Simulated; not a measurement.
# Magnetic state of LiMnO2 from several starts

Wanted: the moments of LiMnO2 and the energy of each order that was tried.

Program: an electronic-structure code. Level of theory: LDA with U = 5.2 eV on Mn d; plane-wave spin-polarised DFT, collinear, default PAW files, self-consistent single point. Results are calculated unless marked as measured.

This is a report of a sequence of runs, with most program output left out.

**1. The structure**

The structure is tetragonal, space group I4_1md (No. 109). The conventional cell has a = 4.086 Å, b = 4.086 Å, c = 8.448 Å, α = 90.00°, β = 90.00°, γ = 90.00°. Nearest to Li lie 6 O at 2.05 to 2.27 Å. Nearest to Mn lie 6 O at 1.96 to 2.05 Å. Nearest to O lie 3 Mn at 1.96 to 2.05 Å and 3 Li at 2.05 to 2.27 Å. Nearest to O lie 3 Mn at 1.97 to 2.05 Å and 3 Li at 2.05 to 2.25 Å. Farther neighbours and most contacts between anions are not listed.

As a file:

```cif
data_structure
_symmetry_space_group_name_H-M 'I4_1md'
_symmetry_Int_Tables_number 109
_cell_length_a 4.0855
_cell_length_b 4.0855
_cell_length_c 8.4481
_cell_angle_alpha 90.000
_cell_angle_beta 90.000
_cell_angle_gamma 90.000
_cell_volume 141.01
loop_
_atom_site_label
_atom_site_type_symbol
_atom_site_symmetry_multiplicity
_atom_site_Wyckoff_symbol
_atom_site_fract_x
_atom_site_fract_y
_atom_site_fract_z
_atom_site_occupancy
Li1 Li 4 a 0.50000 0.00000 0.00084 1
Mn1 Mn 4 a 0.00000 0.50000 0.00012 1
O1 O 4 a 0.00000 0.00000 0.98272 1
O2 O 4 a 0.50000 0.50000 0.01737 1
```

**2. Order 1, typed as ferro ++**

The density is converged from the given moments; the state reached depends on that start.

All moments start parallel, the simplest order.

Input file input.yaml:

```yaml
crystal:
  lattice:
    - [-2.0427649393, 2.0427649393, 4.2240672666]
    - [2.0427649393, -2.0427649393, 4.2240672666]
    - [2.0427649393, 2.0427649393, -4.2240672666]
  atoms:
    - { symbol: Li, position: [0.25084443, 0.75084444, 0.5] }
    - { symbol: Li, position: [0.50084443, 0.50084443, 0.0] }
    - { symbol: Mn, position: [0.7501228, 0.2501228, 0.5], spin: 4.5 }
    - { symbol: Mn, position: [0.0001228, 0.0001228, 0.0], spin: 4.5 }
    - { symbol: O, position: [0.23271504, 0.23271504, 0.0] }
    - { symbol: O, position: [0.76736596, 0.76736596, 0.0] }
    - { symbol: O, position: [0.51736595, 0.01736595, 0.5] }
    - { symbol: O, position: [0.98271504, 0.48271504, 0.5] }
magnetization:
  spin_polarized: true
kpoints:
  mp_grid: { grid: [10, 10, 10] }
hamiltonian:
  xc: lda
  hubbard:
    sites: [{ species: Mn, l: d, u_eff: 5.2 }]
    projectors: ortho-atomic
scf:
  occupations: { method: fermi_dirac, width: 0.1 }
checkpoint:
  write: ground.run
  compress: false
  write_wavefunctions: false
  write_every: 100000
```

Command:

```bash
$ dft run input.yaml --threads 4 --pin off --max-ram 8192MiB --backend cpu --events-out ev --progress --plain --runs-dir out
```

It took 26 s on 4 threads of Arm Neoverse V1, shared host; peak memory 0.75 GiB; 100 s of CPU time.

Site moment by atom:

| atom | site moment (μB) |
| --- | --- |
| Li1 | 0.00 |
| Li2 | 0.00 |
| Mn3 | 3.56 |
| Mn4 | 3.56 |
| O5 | -0.08 |
| O6 | -0.07 |
| O7 | -0.07 |
| O8 | -0.08 |

The run ends ferromagnetic, with moments up to 3.56 μB.

**3. Start 2: antiferro +−**

Now an order with opposed moments, at the same cutoff and smearing.

To compare like with like, the orbital state of the lowest run so far is carried over.

Edit input.yaml of step 2 so:

```diff
@@ -9,3 +9,3 @@
     - { symbol: Mn, position: [0.7501228, 0.2501228, 0.5], spin: 4.5 }
-    - { symbol: Mn, position: [0.0001228, 0.0001228, 0.0], spin: 4.5 }
+    - { symbol: Mn, position: [0.0001228, 0.0001228, 0.0], spin: -4.5 }
     - { symbol: O, position: [0.23271504, 0.23271504, 0.0] }
@@ -21,3 +21,34 @@
   hubbard:
-    sites: [{ species: Mn, l: d, u_eff: 5.2 }]
+    occupation_matrices:
+      a2_more:
+        matrix:
+          - [0.7419, 0.0, 0.0, 0.0, 0.0]
+          - [0.0, 0.9969, 0.0, 0.0, 0.0]
+          - [0.0, 0.0, 0.9969, 0.0, 0.0]
+          - [0.0, 0.0, 0.0, 0.8873, 0.0]
+          - [0.0, 0.0, 0.0, 0.0, 0.998]
+      a2_less:
+        matrix:
+          - [0.2096, 0.0, 0.0, 0.0, 0.0]
+          - [0.0, 0.067, 0.0, 0.0, 0.0]
+          - [0.0, 0.0, 0.067, 0.0, 0.0]
+          - [0.0, 0.0, 0.0, 0.1602, 0.0]
+          - [0.0, 0.0, 0.0, 0.0, 0.0611]
+      a3_more:
+        matrix:
+          - [0.7419, 0.0, 0.0, 0.0, 0.0]
+          - [0.0, 0.9969, 0.0, 0.0, 0.0]
+          - [0.0, 0.0, 0.9969, 0.0, 0.0]
+          - [0.0, 0.0, 0.0, 0.8873, 0.0]
+          - [0.0, 0.0, 0.0, 0.0, 0.998]
+      a3_less:
+        matrix:
+          - [0.2096, 0.0, 0.0, 0.0, 0.0]
+          - [0.0, 0.067, 0.0, 0.0, 0.0]
+          - [0.0, 0.0, 0.067, 0.0, 0.0]
+          - [0.0, 0.0, 0.0, 0.1602, 0.0]
+          - [0.0, 0.0, 0.0, 0.0, 0.0611]
+    sites:
+      - { site: 2, l: d, u_eff: 5.2, starting_ns: [{ spin: up, occupation_matrix: a2_more }, { spin: down, occupation_matrix: a2_less }] }
+      - { site: 3, l: d, u_eff: 5.2, starting_ns: [{ spin: up, occupation_matrix: a3_less }, { spin: down, occupation_matrix: a3_more }] }
     projectors: ortho-atomic
@@ -25,2 +56,3 @@
   occupations: { method: fermi_dirac, width: 0.1 }
+  lower_state_search: "off"
 checkpoint:
```

Wall time 48 s (4 threads); peak memory 1.1 GiB; 3.1 min of CPU time.

Site moment by atom:

| atom | site moment (μB) |
| --- | --- |
| Li1 | 0.00 |
| Li2 | 0.00 |
| Mn3 | 3.53 |
| Mn4 | -3.53 |
| O5 | 0.01 |
| O6 | 0.01 |
| O7 | -0.01 |
| O8 | -0.01 |

The run ends antiferromagnetic, with moments up to 3.53 μB, 4.28 meV an atom above the first run in free energy.

**4. Run 3 (antiferro q=(0,1/2,0) +−+−)**

Wavevectors q are in fractions of the reciprocal vectors of the first cell as typed.

To compare like with like, the orbital state of the lowest run so far is carried over.

This order needs a doubled cell of 16 atoms.

Input file input.yaml:

```yaml
crystal:
  lattice:
    - [-2.0427649393, 2.0427649393, 4.2240672666]
    - [4.0855298786, -4.0855298786, 8.4481345332]
    - [2.0427649393, 2.0427649393, -4.2240672666]
  atoms:
    - { symbol: Li, position: [0.25084443, 0.37542222, 0.5] }
    - { symbol: Li, position: [0.25084443, 0.87542222, 0.5] }
    - { symbol: Li, position: [0.50084443, 0.250422215, 0.0] }
    - { symbol: Li, position: [0.50084443, 0.750422215, 0.0] }
    - { symbol: Mn, position: [0.7501228, 0.1250614, 0.5], spin: 4.5 }
    - { symbol: Mn, position: [0.7501228, 0.6250614, 0.5], spin: -4.5 }
    - { symbol: Mn, position: [0.0001228, 6.14e-05, 0.0], spin: 4.5 }
    - { symbol: Mn, position: [0.0001228, 0.5000614, 0.0], spin: -4.5 }
    - { symbol: O, position: [0.23271504, 0.11635752, 0.0] }
    - { symbol: O, position: [0.23271504, 0.61635752, 0.0] }
    - { symbol: O, position: [0.76736596, 0.38368298, 0.0] }
    - { symbol: O, position: [0.76736596, 0.88368298, 0.0] }
    - { symbol: O, position: [0.51736595, 0.008682975, 0.5] }
    - { symbol: O, position: [0.51736595, 0.508682975, 0.5] }
    - { symbol: O, position: [0.98271504, 0.24135752, 0.5] }
    - { symbol: O, position: [0.98271504, 0.74135752, 0.5] }
magnetization:
  spin_polarized: true
kpoints:
  mp_grid: { grid: [10, 5, 10] }
hamiltonian:
  xc: lda
  hubbard:
    occupation_matrices:
      a2_more:
        matrix:
          - [0.7419, 0.0, 0.0, 0.0, 0.0]
          - [0.0, 0.9969, 0.0, 0.0, 0.0]
          - [0.0, 0.0, 0.9969, 0.0, 0.0]
          - [0.0, 0.0, 0.0, 0.8873, 0.0]
          - [0.0, 0.0, 0.0, 0.0, 0.998]
      a2_less:
        matrix:
          - [0.2096, 0.0, 0.0, 0.0, 0.0]
          - [0.0, 0.067, 0.0, 0.0, 0.0]
          - [0.0, 0.0, 0.067, 0.0, 0.0]
          - [0.0, 0.0, 0.0, 0.1602, 0.0]
          - [0.0, 0.0, 0.0, 0.0, 0.0611]
      a3_more:
        matrix:
          - [0.7419, 0.0, 0.0, 0.0, 0.0]
          - [0.0, 0.9969, 0.0, 0.0, 0.0]
          - [0.0, 0.0, 0.9969, 0.0, 0.0]
          - [0.0, 0.0, 0.0, 0.8873, 0.0]
          - [0.0, 0.0, 0.0, 0.0, 0.998]
      a3_less:
        matrix:
          - [0.2096, 0.0, 0.0, 0.0, 0.0]
          - [0.0, 0.067, 0.0, 0.0, 0.0]
          - [0.0, 0.0, 0.067, 0.0, 0.0]
          - [0.0, 0.0, 0.0, 0.1602, 0.0]
          - [0.0, 0.0, 0.0, 0.0, 0.0611]
    sites:
      - { site: 4, l: d, u_eff: 5.2, starting_ns: [{ spin: up, occupation_matrix: a2_more }, { spin: down, occupation_matrix: a2_less }] }
      - { site: 5, l: d, u_eff: 5.2, starting_ns: [{ spin: up, occupation_matrix: a2_less }, { spin: down, occupation_matrix: a2_more }] }
      - { site: 6, l: d, u_eff: 5.2, starting_ns: [{ spin: up, occupation_matrix: a3_more }, { spin: down, occupation_matrix: a3_less }] }
      - { site: 7, l: d, u_eff: 5.2, starting_ns: [{ spin: up, occupation_matrix: a3_less }, { spin: down, occupation_matrix: a3_more }] }
    projectors: ortho-atomic
scf:
  occupations: { method: fermi_dirac, width: 0.1 }
  lower_state_search: "off"
checkpoint:
  write: ground.run
  compress: false
  write_wavefunctions: false
  write_every: 100000
```

Elapsed: 94 s, on 4 threads; peak memory 2.4 GiB; 6.2 min of CPU time.

Site moment by atom:

| atom | site moment (μB) |
| --- | --- |
| Li1 | 0.00 |
| Li2 | 0.00 |
| Li3 | 0.00 |
| Li4 | 0.00 |
| Mn5 | 3.48 |
| Mn6 | -3.48 |
| Mn7 | 3.48 |
| Mn8 | -3.48 |
| O9 | -0.06 |
| O10 | 0.06 |
| O11 | 0.04 |
| O12 | -0.04 |
| O13 | -0.06 |
| O14 | 0.06 |
| O15 | -0.04 |
| O16 | 0.04 |

The run ends antiferromagnetic, with moments up to 3.48 μB, 41.6 meV an atom above the first run in free energy.

**5. Order 4, typed as antiferro q=(1/2,1/2,1/2) +−+−**

A self-consistent run from these starting moments shows which magnetic state they lead to.

The shells start from the occupation matrices of the lowest run so far, in the hope that the orders share one orbital state.

The cell is doubled to 16 atoms to hold this order.

This run holds the same structure in another cell (a 5.117 → 10.235 Å, b 10.235 → 8.448 Å, c 5.117 → 4.086 Å, α 132.9 → 90.0°, β 132.9 → 66.5°, γ 68.7 → 34.4°).

input.yaml, the sections that differ from step 4:

```yaml
crystal:
  lattice:
    - [-4.0855298786, 4.0855298786, 8.4481345332]
    - [0.0, 0.0, 8.4481345332]
    - [0.0, 4.0855298786, 0.0]
  atoms:
    - { symbol: Li, position: [0.499999995, 0.75084444, 0.5] }
    - { symbol: Li, position: [0.999999995, 0.75084444, 0.5] }
    - { symbol: Li, position: [0.0, 0.50084443, 0.0] }
    - { symbol: Li, position: [0.5, 0.50084443, 0.0] }
    - { symbol: Mn, position: [0.0, 0.2501228, 0.5], spin: 4.5 }
    - { symbol: Mn, position: [0.5, 0.2501228, 0.5], spin: -4.5 }
    - { symbol: Mn, position: [0.0, 0.0001228, 0.0], spin: 4.5 }
    - { symbol: Mn, position: [0.5, 0.0001228, 0.0], spin: -4.5 }
    - { symbol: O, position: [0.0, 0.23271504, 0.0] }
    - { symbol: O, position: [0.5, 0.23271504, 0.0] }
    - { symbol: O, position: [0.0, 0.76736596, 0.0] }
    - { symbol: O, position: [0.5, 0.76736596, 0.0] }
    - { symbol: O, position: [0.0, 0.01736595, 0.5] }
    - { symbol: O, position: [0.5, 0.01736595, 0.5] }
    - { symbol: O, position: [0.0, 0.48271504, 0.5] }
    - { symbol: O, position: [0.5, 0.48271504, 0.5] }
kpoints:
  mp_grid: { grid: [5, 10, 10] }
# magnetization, hamiltonian, scf, checkpoint: as in step 4
```

Run time: 75 s. Hardware: 4 threads; peak memory 1.9 GiB.

The run ends antiferromagnetic, with moments up to 3.54 μB, 2.61 meV an atom above the first run in free energy.

**6. Run 5 (antiferro q=(0,0,1/2) +−+−)**

To compare like with like, the orbital state of the lowest run so far is carried over.

The cell is doubled to 16 atoms to hold this order.

This run holds the same structure in another cell (a 10.235 → 5.117 Å, b 8.448 → 5.117 Å, c 4.086 → 10.235 Å, α 90.0 → 132.9°, β 66.5 → 132.9°, γ 34.4 → 68.7°).

input.yaml, the sections that differ from step 5:

```yaml
crystal:
  lattice:
    - [-2.0427649393, 2.0427649393, 4.2240672666]
    - [2.0427649393, -2.0427649393, 4.2240672666]
    - [4.0855298786, 4.0855298786, -8.4481345332]
  atoms:
    - { symbol: Li, position: [0.25084443, 0.75084444, 0.25] }
    - { symbol: Li, position: [0.25084443, 0.75084444, 0.75] }
    - { symbol: Li, position: [0.50084443, 0.50084443, 0.0] }
    - { symbol: Li, position: [0.50084443, 0.50084443, 0.5] }
    - { symbol: Mn, position: [0.7501228, 0.2501228, 0.25], spin: 4.5 }
    - { symbol: Mn, position: [0.7501228, 0.2501228, 0.75], spin: -4.5 }
    - { symbol: Mn, position: [0.0001228, 0.0001228, 0.0], spin: 4.5 }
    - { symbol: Mn, position: [0.0001228, 0.0001228, 0.5], spin: -4.5 }
    - { symbol: O, position: [0.23271504, 0.23271504, 0.0] }
    - { symbol: O, position: [0.23271504, 0.23271504, 0.5] }
    - { symbol: O, position: [0.76736596, 0.76736596, 0.0] }
    - { symbol: O, position: [0.76736596, 0.76736596, 0.5] }
    - { symbol: O, position: [0.51736595, 0.01736595, 0.25] }
    - { symbol: O, position: [0.51736595, 0.01736595, 0.75] }
    - { symbol: O, position: [0.98271504, 0.48271504, 0.25] }
    - { symbol: O, position: [0.98271504, 0.48271504, 0.75] }
kpoints:
  mp_grid: { grid: [10, 10, 5] }
# magnetization, hamiltonian, scf, checkpoint: as in step 5
```

Elapsed: 76 s, on 4 threads; peak memory 2.6 GiB.

The run ends antiferromagnetic, with moments up to 3.40 μB, 54.7 meV an atom above the first run in free energy.

**7. Run 6 (antiferro q=(0,1/2,0) +−−+)**

To compare like with like, the orbital state of the lowest run so far is carried over.

The cell is doubled to 16 atoms to hold this order.

Input file input.yaml:

```yaml
crystal:
  lattice:
    - [-2.0427649393, 2.0427649393, 4.2240672666]
    - [4.0855298786, -4.0855298786, 8.4481345332]
    - [2.0427649393, 2.0427649393, -4.2240672666]
  atoms:
    - { symbol: Li, position: [0.25084443, 0.37542222, 0.5] }
    - { symbol: Li, position: [0.25084443, 0.87542222, 0.5] }
    - { symbol: Li, position: [0.50084443, 0.250422215, 0.0] }
    - { symbol: Li, position: [0.50084443, 0.750422215, 0.0] }
    - { symbol: Mn, position: [0.7501228, 0.1250614, 0.5], spin: 4.5 }
    - { symbol: Mn, position: [0.7501228, 0.6250614, 0.5], spin: -4.5 }
    - { symbol: Mn, position: [0.0001228, 6.14e-05, 0.0], spin: -4.5 }
    - { symbol: Mn, position: [0.0001228, 0.5000614, 0.0], spin: 4.5 }
    - { symbol: O, position: [0.23271504, 0.11635752, 0.0] }
    - { symbol: O, position: [0.23271504, 0.61635752, 0.0] }
    - { symbol: O, position: [0.76736596, 0.38368298, 0.0] }
    - { symbol: O, position: [0.76736596, 0.88368298, 0.0] }
    - { symbol: O, position: [0.51736595, 0.008682975, 0.5] }
    - { symbol: O, position: [0.51736595, 0.508682975, 0.5] }
    - { symbol: O, position: [0.98271504, 0.24135752, 0.5] }
    - { symbol: O, position: [0.98271504, 0.74135752, 0.5] }
magnetization:
  spin_polarized: true
kpoints:
  mp_grid: { grid: [10, 5, 10] }
hamiltonian:
  xc: lda
  hubbard:
    occupation_matrices:
      a2_more:
        matrix:
          - [0.7419, 0.0, 0.0, 0.0, 0.0]
          - [0.0, 0.9969, 0.0, 0.0, 0.0]
          - [0.0, 0.0, 0.9969, 0.0, 0.0]
          - [0.0, 0.0, 0.0, 0.8873, 0.0]
          - [0.0, 0.0, 0.0, 0.0, 0.998]
      a2_less:
        matrix:
          - [0.2096, 0.0, 0.0, 0.0, 0.0]
          - [0.0, 0.067, 0.0, 0.0, 0.0]
          - [0.0, 0.0, 0.067, 0.0, 0.0]
          - [0.0, 0.0, 0.0, 0.1602, 0.0]
          - [0.0, 0.0, 0.0, 0.0, 0.0611]
      a3_more:
        matrix:
          - [0.7419, 0.0, 0.0, 0.0, 0.0]
          - [0.0, 0.9969, 0.0, 0.0, 0.0]
          - [0.0, 0.0, 0.9969, 0.0, 0.0]
          - [0.0, 0.0, 0.0, 0.8873, 0.0]
          - [0.0, 0.0, 0.0, 0.0, 0.998]
      a3_less:
        matrix:
          - [0.2096, 0.0, 0.0, 0.0, 0.0]
          - [0.0, 0.067, 0.0, 0.0, 0.0]
          - [0.0, 0.0, 0.067, 0.0, 0.0]
          - [0.0, 0.0, 0.0, 0.1602, 0.0]
          - [0.0, 0.0, 0.0, 0.0, 0.0611]
    sites:
      - { site: 4, l: d, u_eff: 5.2, starting_ns: [{ spin: up, occupation_matrix: a2_more }, { spin: down, occupation_matrix: a2_less }] }
      - { site: 5, l: d, u_eff: 5.2, starting_ns: [{ spin: up, occupation_matrix: a2_less }, { spin: down, occupation_matrix: a2_more }] }
      - { site: 6, l: d, u_eff: 5.2, starting_ns: [{ spin: up, occupation_matrix: a3_less }, { spin: down, occupation_matrix: a3_more }] }
      - { site: 7, l: d, u_eff: 5.2, starting_ns: [{ spin: up, occupation_matrix: a3_more }, { spin: down, occupation_matrix: a3_less }] }
    projectors: ortho-atomic
scf:
  occupations: { method: fermi_dirac, width: 0.1 }
  lower_state_search: "off"
checkpoint:
  write: ground.run
  compress: false
  write_wavefunctions: false
  write_every: 100000
```

Elapsed: 80 s, on 4 threads; peak memory 2.4 GiB; 5.3 min of CPU time.

The run ends antiferromagnetic, with moments up to 3.46 μB, 37.7 meV an atom above the first run in free energy.

**8. Energies of the orders**

Lowest of the starts tried; no proof of the ground state. Ranking, by row:

| typed order | final state | order kept | energy over the lowest (meV an atom) | energy (meV a magnetic atom) | largest moment (μB) | net moment (μB a cell) | atoms |
| --- | --- | --- | --- | --- | --- | --- | --- |
| ferro ++ | ferromagnetic | yes | 0 | 0 | 3.558 | 8 | 8 |
| antiferro q=(1/2,1/2,1/2) +-+- | antiferromagnetic | yes | 2.613 | 10.45 | 3.543 | 0 | 16 |
| antiferro +- | antiferromagnetic | yes | 4.283 | 17.13 | 3.529 | 0 | 8 |
| antiferro q=(0,1/2,0) +--+ | antiferromagnetic | yes | 37.66 | 150.6 | 3.462 | 0 | 16 |
| antiferro q=(0,1/2,0) +-+- | antiferromagnetic | yes | 41.62 | 166.5 | 3.481 | 0 | 16 |
| antiferro q=(0,0,1/2) +-+- | antiferromagnetic | yes | 54.68 | 218.7 | 3.397 | 0 | 16 |

**9. Do the couplings give these energies?**

Couplings from a run on the lowest state (constrained moments), for some of the shells:

| pair | distance (Å) | mean J (meV) | range within the shell (meV) |
| --- | --- | --- | --- |
| Mn–Mn | 2.94 | 1.19 | 0 |
| Mn–Mn | 4.09 | 26.0 | 0.028 |
| Mn–Mn | 5.03 | 0.189 | 0 |
| Mn–Mn | 5.12 | 0.209 | 0 |
| Mn–Mn | 5.78 | -0.0219 | 0 |
| Mn–Mn | 6.48 | -0.0014 | 0 |
| Mn–Mn | 6.66 | 0.222 | 0 |
| Mn–Mn | 7.66 | 0.0179 | 0 |

With E = −Σ J e·e over ordered pairs, summed pair by pair out to 11.56 Å, the orders cost (meV a magnetic atom):

| typed order | self-consistent | from the couplings |
| --- | --- | --- |
| ferro ++ | 0.0 | 0.0 |
| antiferro q=(1/2,1/2,1/2) +-+- | 10.5 | 11.1 |
| antiferro +- | 17.1 | 15.5 |
| antiferro q=(0,1/2,0) +--+ | 150.6 | 114.9 |
| antiferro q=(0,1/2,0) +-+- | 166.5 | 112.3 |
| antiferro q=(0,0,1/2) +-+- | 218.7 | 217.8 |

**10. Summary of results**

```yaml
lowest_state_found: ferromagnetic (typed ferro ++)
largest_site_moment_in_that_state: 3.56 μB
net_moment_a_cell_in_that_state: 8 μB
next_state: antiferromagnetic, 10.5 meV a magnetic atom higher
```

What this shows: Of the runs that finished, the ferromagnetic state from the start «ferro ++» lies lowest, with moments up to 3.56 μB, 10 meV a magnetic atom below the next, an antiferromagnetic state. The moments on Mn change by no more than 5 % between the orders, so they keep their size. The couplings rank the orders otherwise than the self-consistent runs; why was not tested.

What this leaves open: Only free energies at a smearing of 0.1 eV are compared; with states at the Fermi level the differences shift at zero width. Only the starts of this study were tried, which is no proof of the ground state: further patterns and wavevectors are not in the ranking. The cell is a computed entry of a database, at its computed volume; whether it is the phase that this substance takes at low temperature was not checked, so the results belong to this structure alone. This state has no gap, for one spin at least. Whether the real crystal is a metal was not checked: correlation or a distortion that this level or cell lacks can open a gap in such compounds, and a U can create order in a metal.

[Logs and program files are shortened in this print: banners, set-up blocks, solver, clock and traceback lines can be left out without a mark of their own.]

[Logs are printed without paths, hosts, clocks, repeated set-up lines and the standing remarks that a program may print on its own settings, such as how far it seeks lower states.]

[Hosts, paths, dates, database ids (printed as entryN), source tags and the programs' standing remarks are cut or masked in the printed files.]

[Where a cell is said to come from a database of computed structures, the database is the Materials Project.]
